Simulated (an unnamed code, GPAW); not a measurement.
# WSeS (model structure): converging an optical spectrum

Numerical settings are varied one series at a time, to find where the response of WSeS (model structure) stops changing. The cell is first relaxed with the unnamed code.

Calculated with GPAW 26.7.0; DFT, PBE, plane-wave PAW (GPAW data sets), scalar-relativistic, RPA, optical limit.

## (1) Starting point

The cell holds 3 atoms: 1 W, 1 Se and 1 S. Its edges and angles: a = 3.295 Å, b = 3.295 Å, c = 30.277 Å, α = 90.0°, β = 90.0°, γ = 120.0°. The S of the upper face replaced by Se in a single layer of WS2. Vacuum lies along c. The height across the vacuum is the one that the program set for its solve, not the one typed.

## (2) Relaxation

Spectra hang on bond lengths, so the cell is first brought to its minimum.

The input, input.yaml:

```yaml
crystal:
  lattice:
    - [3.2954032283, -2.9e-09, 0.0]
    - [-1.6477016117, 2.8539029129, 0.0]
    - [0.0, 0.0, 19.125]
  atoms:
    - { symbol: W, position: [0.0, 0.0, 0.5] }
    - { symbol: Se, position: [0.3333333333, 0.6666666667, 0.58466425] }
    - { symbol: S, position: [0.3333333333, 0.6666666667, 0.41533575] }
  periodic: [true, true, false]
kpoints:
  mp_grid: { grid: [8, 8, 1] }
scf:
  occupations: { method: fermi_dirac, width: 0.05 }
hamiltonian:
  xc: pbe
output:
  forces: true
  stress: true
relax:
  f_tol: 0.02
  max_steps: 50
  cell: {}
```

Launch:

```
> dft run input.yaml --threads 1 --pin off --max-ram 5120MiB --backend cpu --events-out ev --progress --plain --runs-dir out
```

Numbers of over 12 decimals in the logs are rounded to 6 here.

Output:

```text
[...]
F+E_penalty+E_count = -16758.01814404 eV   max|allowed force component| = 4.697e-3 eV/Å   (the final SCF, on the basis selected at the relaxed cell)
  cell:  # Å, volume = 277.2807 Å³
    - [3.251917, -2.8267079569704238e-9, 0]
    - [-1.625958, 2.816243, 0]
    - [0, 0, 30.276815125]
  atoms:
    - { symbol: W, position: [-1.4171063434718486e-18, -3.8702509340919363e-17, 0.313901] }
    - { symbol: Se, position: [0.333333, 0.666667, 0.370481] }
    - { symbol: S, position: [0.333333, 0.666667, 0.263124] }
[key lines of the parts left out:]
SCF converged after 7 iterations
Free energy (F): -16758.018144 eV
Fermi energy:    -4.541010 eV
P = ½ c Tr σ = 0.0281 N/m
```

It took 30 s on 1 thread of Arm Neoverse V2, shared host; peak memory 0.45 GiB.

The relaxation ends with a largest force component of 0.0047 eV/Å.

## (3) Ground state

The self-consistent density comes first; it also tells whether there is a gap, which decides the occupations and the need for a Drude term.

The cell differs from the one that the last finished run ended in (c 30.277 → 19.125 Å).

The input, gs.py:

```python
from ase import Atoms
from ase.dft.bandgap import bandgap
from gpaw import GPAW, PW, FermiDirac

atoms = Atoms(['W', 'Se', 'S'],
              cell=[[3.251916839392, -0.000000002843, 0.000000000000],
                    [-1.625958417233, 2.816242595329, 0.000000000000],
                    [0.000000000000, 0.000000000000, 19.125000000000]],
              scaled_positions=[[1.000000000000, 1.000000000000, 0.495406698800],
                                [0.333333333333, 0.666666666667, 0.584978641600],
                                [0.333333333333, 0.666666666667, 0.415021358400]],
              pbc=[True, True, False])
atoms.calc = GPAW(mode=PW(500), xc='PBE', kpts={'size': (8, 8, 1), 'gamma': True},
                  occupations=FermiDirac(0.05), maxiter=150, txt='gs.txt')
print('energy (eV)', atoms.get_potential_energy())
print('Fermi level (eV)', atoms.calc.get_fermi_level())
print('valence electrons', atoms.calc.get_number_of_electrons())
print('gap (eV)', bandgap(atoms.calc, output=None)[0])
print('direct gap (eV)', bandgap(atoms.calc, direct=True, output=None)[0])
atoms.calc.write('gs.gpw')
```

Launch:

```
> OMP_NUM_THREADS=1 python gs.py
```

Output:

```text
__  _  _
 | _ |_)|_||  |
 |__||  | ||/\| - 26.7.0

Versions:
  Python: 3.12.14
  ASE:    3.29.0
  Numpy:  2.5.5
  Scipy:  1.18.1
  Libxc:  7.0.0

Input parameters:
  mode=PW(ecut=500.0),
  kpts=MonkhorstPack(size=(8, 8, 1), gamma=True),
  maxiter=150,
  occupations=Occupations(name='fermi-dirac', width=0.05, fixmagmom=False),
  xc=XC(name='PBE')

Diagonalizing LCAO Hamiltonian
Converting LCAO to pw mode

       Se

[...]
|         18 |         4.247 |     0.000 |
|         19 |         4.362 |     0.000 |

Gap: 1.990 eV
Transition (v -> c):
  (s=0, k=0, n=12, [0.00, 0.00, 0.00]) -> (s=0, k=6, n=13, [0.38, 0.38, 0.00])
Direct/indirect transitions are different
Direct gap: 2.080 eV
Transition at: (s=0, k=6, n=12, [0.38, 0.38, 0.00])
vacuum-level: 4.462  # V

--- standard output ---
energy (eV) -21.219568
Fermi level (eV) -0.085208
valence electrons 26.0
gap (eV) 1.990176
direct gap (eV) 2.079741
[key lines of the parts left out:]
Converged in 16 steps
Free energy:     -21.219568
dipole moment: (2.198466, 12.700622, 0.051394)  # |e|*Ang
```

There is a gap, 1.99 eV on this mesh (points off the mesh can give less), so no carriers' term is needed.

## (4) Bands for the response

The response needs many more empty bands than the density does.

The input, nscf.py:

```python
from ase.dft.bandgap import bandgap
from gpaw import GPAW, FermiDirac

calc = GPAW('gs.gpw').fixed_density(kpts={'size': (20, 20, 1), 'gamma': True}, nbands=59, convergence={'bands': 53},
                                    occupations=FermiDirac(0.001), txt='nscf.txt')
print('gap (eV)', bandgap(calc, output=None)[0])
print('direct gap (eV)', bandgap(calc, direct=True, output=None)[0])
print('top band over the Fermi level (eV)', min(calc.get_eigenvalues(kpt=k)[52] for k in range(len(calc.get_ibz_k_points()))) - calc.get_fermi_level())
calc.write('full.gpw', mode='all')
```

Launch:

```
> OMP_NUM_THREADS=1 python nscf.py
```

Output:

```text
Diagonalizing LCAO Hamiltonian
Converting LCAO to pw mode
convergence criteria:
- Maximum integral of absolute [eigenst]ate change: 4e-08 eV^2 / valence electron
maximum number of iterations: 150

SCF iterations
|iter     |      energy | eigst |  dens |
|iter:   1||             | +3.56 |       |
|iter:   2||             | +2.19 |       |
|iter:   3||             | +1.15 |       |
[...]
|iter:  14||             | -6.56 |       |
|iter:  15||             | -7.07 |       |
|iter:  16||             | -7.51c|       |
SCF steps: 16
  __  _  _
 | _ |_)|_||  |
 |__||  | ||/\| - 26.7.0

Versions:
  Python: 3.12.14
  ASE:    3.29.0
  Numpy:  2.5.5
  Scipy:  1.18.1
  Libxc:  7.0.0

Input parameters:
  mode=PW(ecut=500.0),
  convergence={'bands': 53},
  gpts=array([ 18,  18, 100]),
  kpts=MonkhorstPack(size=(20, 20, 1), gamma=True),
  maxiter=150,
  nbands=59,
  occupations=Occupations(name='fermi-dirac', width=0.001, fixmagmom=False),
  parallel={},
  xc=XC(name='PBE')

--- standard output ---
gap (eV) 1.771543
direct gap (eV) 1.771543
top band over the Fermi level (eV) 20.293950
```

## (5) Dielectric function, RPA

Transitions between filled and empty bands, summed over the zone, give the optical response, so mesh, band count and broadening shape it.

The induced potential is part of this response.

The input, df.py:

```python
from gpaw.response.df import DielectricFunction

df = DielectricFunction('full.gpw', frequencies={'type': 'nonlinear', 'domega0': 0.03, 'omega2': 8},
                        ecut=60,
                        eta=0.15,
                        nbands=53,
                        truncation='2D',
                        txt='df.txt')
for direction in ['x']:
    df.get_polarizability(xc='RPA', direction=direction, filename=f'df_{direction}.csv')
```

Launch:

```
> OMP_NUM_THREADS=1 python df.py
```

Output:

```text
Using integrator: PointIntegrator
NonLinearFrequencyDescriptor(from 0.000 to 98.221 eV, 539 points)
Nonperiodic BCs:  [False False  True]
Using integrator: PointIntegrator
NonLinearFrequencyDescriptor(from 0.000 to 98.221 eV, 539 points)
Nonperiodic BCs:  [False False  True]

Calculating chi0 body with:
    Ground state adapter containing:
    Number of spins: 1
    Number of kpoints: 400
    Number of irreducible kpoints: 44
    Number of completely occupied states: 13
    Number of partially occupied states: 13

    Linear response parametrization:
    q_c: [0.0, 0.0, 0.0]
[...]
Calculating chi0 optical extensions with:
    Ground state adapter containing:
    Number of spins: 1
    Number of kpoints: 400
    Number of irreducible kpoints: 44
    Number of completely occupied states: 13
    Number of partially occupied states: 13

    Linear response parametrization:
    Number of frequency points: 539
    Planewave cutoff: 60.0
    Number of bands: 53
    Number of planewaves: 169
    Broadening (eta): 0.15
Integrating chi0 head and wings.

Symmetries of q_c:
    Direct symmetries (Uq -> q): 6
    Indirect symmetries (TUq -> q): 6
In total 12 allowed symmetries.

44 groups of equivalent kpoints. 89.0% reduction.

Integral kind: spectral function wings
```

Values under the direct gap are tails of Lorentzian lines. The absorbance of the free sheet, E ∥ x by photon energy; read off at these points:

photon energy (eV), absorbance of the free sheet, E ∥ x (%) and a bar:
```
     0.00        0.0 
     0.50        0.0 
     1.00        0.1 
     1.50        0.6 #
     2.00        3.1 #####
     2.50        7.6 #############
     3.00       14.2 #########################
     3.26       16.2 #############################
     3.50       15.3 ###########################
     4.00       16.9 ##############################
     4.50       14.5 ##########################
     5.00       12.3 ######################
     5.50       13.5 ########################
     6.00       13.1 #######################
     6.50       14.0 #########################
     7.00       13.5 ########################
     7.50        9.1 ################
     8.00        9.5 #################
     8.50        9.0 ################
     9.00        9.1 ################
     9.50        9.9 #################
    10.00       10.3 ##################
    10.50       10.5 ###################
    11.00       11.0 ####################
    11.50        9.7 #################
    12.00        9.1 ################
    12.50        8.9 ################
    13.00        8.4 ###############
    13.50        7.0 ############
    14.00        6.4 ###########
    14.50        6.8 ############
```

## (6) K-mesh of the sum at mesh points

A plain sum over mesh points converges slowly, because sharp features of the joint density of states are sampled at few places.

df.py is that of step 5.

Each run of this series follows a band step on its own mesh, and only the first axis is run.

```tsv
k-mesh of the sum at mesh points	static polarisability along x (Å)	against the last (%)	curve against the last (%)
8×8×1	6.048	+0.16	11.6
10×10×1	6.007	-0.52	7.2
14×14×1	6.039	+0.02	4.4
20×20×1	6.038	+0.00	0.0
```

The curve's departure is the area between Im ε of a run and of the last, over the area under the last, as far as both reach.

The absorbance of the free sheet has structure finer than the step of the table below, so its rows give means over 0.5 eV, whole bins alone (the curve runs from 0 to 15.0 eV). Peaks (eV: height): 8×8×1 3.64: 17.8, 4.75: 18.3, 5.17: 14.9, 5.77: 14.4, 7.10: 15.1, 10.38: 11.7, 11.56: 11.2; 14×14×1 3.18: 16.6, 6.39: 14.6, 11.03: 11.3; 20×20×1 4.02: 17.0, 11.03: 11.1.

The runs together. The absorbance of the free sheet by photon energy; means over each step:

```tsv
photon energy (eV)	8×8×1 (%)	14×14×1 (%)	20×20×1 (%)
0.5	0.0284	0.0291	0.0291
1.0	0.137	0.145	0.146
1.5	0.564	0.801	0.826
2.0	4.06	2.92	3.08
2.5	6.73	7.60	7.43
3.0	14.2	14.2	14.1
3.5	15.8	15.4	15.3
4.0	16.0	15.8	16.1
4.5	13.3	15.2	14.7
5.0	14.6	12.7	13.0
5.5	12.8	13.6	13.5
6.0	13.6	12.8	13.1
6.5	13.1	14.1	13.8
7.0	13.2	12.8	13.0
7.5	9.83	9.62	9.44
8.0	9.26	9.47	9.54
8.5	8.97	9.02	8.98
9.0	8.46	8.85	9.00
9.5	9.95	9.76	9.86
10.0	10.6	10.4	10.1
10.5	10.8	10.1	10.5
11.0	9.70	11.1	10.8
11.5	10.5	9.94	9.88
12.0	9.17	9.00	9.16
12.5	8.97	8.99	8.76
13.0	8.69	7.97	8.25
13.5	6.46	7.27	7.06
14.0	6.79	6.46	6.63
14.5	6.53	6.97	6.77
```

Even the cheapest run, 8×8×1, lies within 1 % of the last. The whole curve is within 5 % from 14×14×1 on.

## (7) Number of bands

Each empty band adds transitions at higher energy and a little to the static response.

df.py, as its differences from that of step 6:

```diff
@@ -5,3 +5,3 @@
                         eta=0.15,
-                        nbands=53,
+                        nbands=16,
                         truncation='2D',
```

The other runs of the series differ from it in this setting alone.

```tsv
number of bands	static polarisability along x (Å)	against the last (%)	main peak (eV)
16 bands	4.958	-17.89	4.03
19 bands	5.536	-8.32	4.04
25 bands	5.912	-2.10	4.04
37 bands	6.016	-0.37	4.03
53 bands	6.038	+0.00	4.03
```

The runs together. Table of absorbance of the free sheet by photon energy; read off at these points:

```tsv
photon energy (eV)	16 bands (%)	25 bands (%)	53 bands (%)
0.00	0	0	0
0.25	0.00584	0.00612	0.00618
0.50	0.0247	0.0258	0.0261
0.75	0.0612	0.0640	0.0646
1.00	0.128	0.133	0.135
1.25	0.259	0.270	0.273
1.50	0.608	0.633	0.642
1.75	1.94	2.02	2.05
2.00	2.91	3.03	3.07
2.25	3.66	3.79	3.84
2.50	7.22	7.44	7.57
2.75	10.9	11.1	11.2
3.00	14.1	14.1	14.2
3.25	16.3	16.2	16.2
3.50	15.4	15.3	15.3
3.75	14.8	14.7	14.7
4.00	17.0	16.9	16.9
4.25	15.6	15.8	15.8
4.50	13.4	14.6	14.5
4.75	12.5	13.8	13.8
5.00	10.7	12.3	12.3
5.25	12.4	13.8	13.8
5.50	12.0	13.4	13.5
5.75	10.1	13.1	13.0
```

From 37 bands on, the result stays within 1 % of the last run.

## (8) Local-field cutoff

This series holds local fields. The dielectric matrix grows with this cutoff, and its cost grows faster.

df.py, as its differences from that of step 7:

```diff
@@ -3,5 +3,5 @@
 df = DielectricFunction('full.gpw', frequencies={'type': 'nonlinear', 'domega0': 0.03, 'omega2': 8},
-                        ecut=60,
+                        ecut=10,
                         eta=0.15,
-                        nbands=16,
+                        nbands=53,
                         truncation='2D',
```

The other runs of the series differ from it in this setting alone.

```tsv
local-field cutoff	static polarisability along x (Å)	against the last (%)	main peak (eV)	curve against the last (%)
10 eV	6.453	+10.16	4.04	12.4
20 eV	6.353	+8.44	4.03	8.2
40 eV	6.072	+3.64	4.04	4.1
60 eV	6.038	+3.07	4.03	3.1
100 eV	5.858	+0.00	4.04	0.0
```

The runs together. The absorbance of the free sheet by photon energy; read off at these points:

```tsv
photon energy (eV)	10 eV (%)	40 eV (%)	100 eV (%)
0.00	0	0	0
0.50	0.0294	0.0265	0.0248
1.00	0.155	0.137	0.128
1.50	0.768	0.657	0.608
2.00	3.77	3.17	2.90
2.50	9.97	7.93	6.91
3.00	14.3	14.4	13.6
3.50	14.0	14.9	15.1
4.00	16.8	16.8	16.3
4.50	14.8	14.5	14.2
5.00	13.1	12.4	11.9
5.50	15.1	13.7	13.0
6.00	14.4	13.2	12.8
6.39	15.5	14.1	13.6
6.50	15.1	14.1	13.7
7.00	14.1	13.5	13.7
7.50	9.50	9.18	9.33
8.00	10.00	9.59	9.73
8.50	9.22	8.95	9.29
9.00	9.79	9.04	9.21
9.50	11.2	9.74	10.1
10.00	12.2	10.2	10.6
10.50	12.6	10.4	10.7
10.74	13.1	10.8	11.0
11.00	12.8	11.0	11.1
11.50	11.4	9.65	9.82
12.00	10.4	9.04	9.22
12.50	10.5	8.78	8.98
13.00	9.46	8.26	8.45
13.50	7.71	6.85	7.10
14.00	7.73	6.36	6.51
14.50	7.35	6.79	6.88
```

The last two runs still differ by 3.1 %, so the local-field cutoff isn't converged to 1 % within this series. The whole curve is within 5 % from 40 eV on.

## (9) What came out

| Quantity | Value |
| --- | --- |
| k-mesh of the sum at mesh points | 8×8×1 (6.048 Å) |
| number of bands | 37 bands (6.016 Å) |
| local-field cutoff | not converged (5.858 Å) |

What this shows: Settings that hold the static response within 1 %: number of bands: 37 bands; k-mesh of the sum at mesh points: 8×8×1. Not converged here: local-field cutoff. The static response is most sensitive to the number of bands, where the cheapest run is off by 17.9 %. For the whole curve within 5 %: k-mesh of the sum at mesh points: 14×14×1; local-field cutoff: 40 eV. Converging each setting alone doesn't prove that they hold together. Convergence concerns the numerics only. Excitons and phonon-assisted transitions are missing; PBE gaps are as a rule too small, which pulls the onset down and the polarisability up. Spin-orbit coupling is left out although heavy atoms are present. The sum runs over mesh points, so small or evenly spaced maxima can still be ripples of the mesh. GPAW gives the polarisability directly, with the Coulomb interaction cut off across the sheet. The mesh misses the corner K of the hexagonal zone, so gaps read from it can be too wide where band edges lie there. In this version of GPAW the matrix elements of the optical limit are incomplete, which can lower ε − 1 by up to a tenth where first-row anions or d states rule, and shift it by more in d metals. Besides steps told in other documents, this task had 1 step that the program refused or didn't finish; those not told in a step above aren't shown.

[Machine, clock and banner lines and Python warnings are left out of the logs.]

[Logs are printed without paths, hosts, clocks, repeated set-up lines and the standing remarks that a program may print on its own settings, such as how far it seeks lower states.]

[Hosts, paths, dates, database ids (printed as entryN), source tags and the programs' standing remarks are cut or masked in the printed files.]
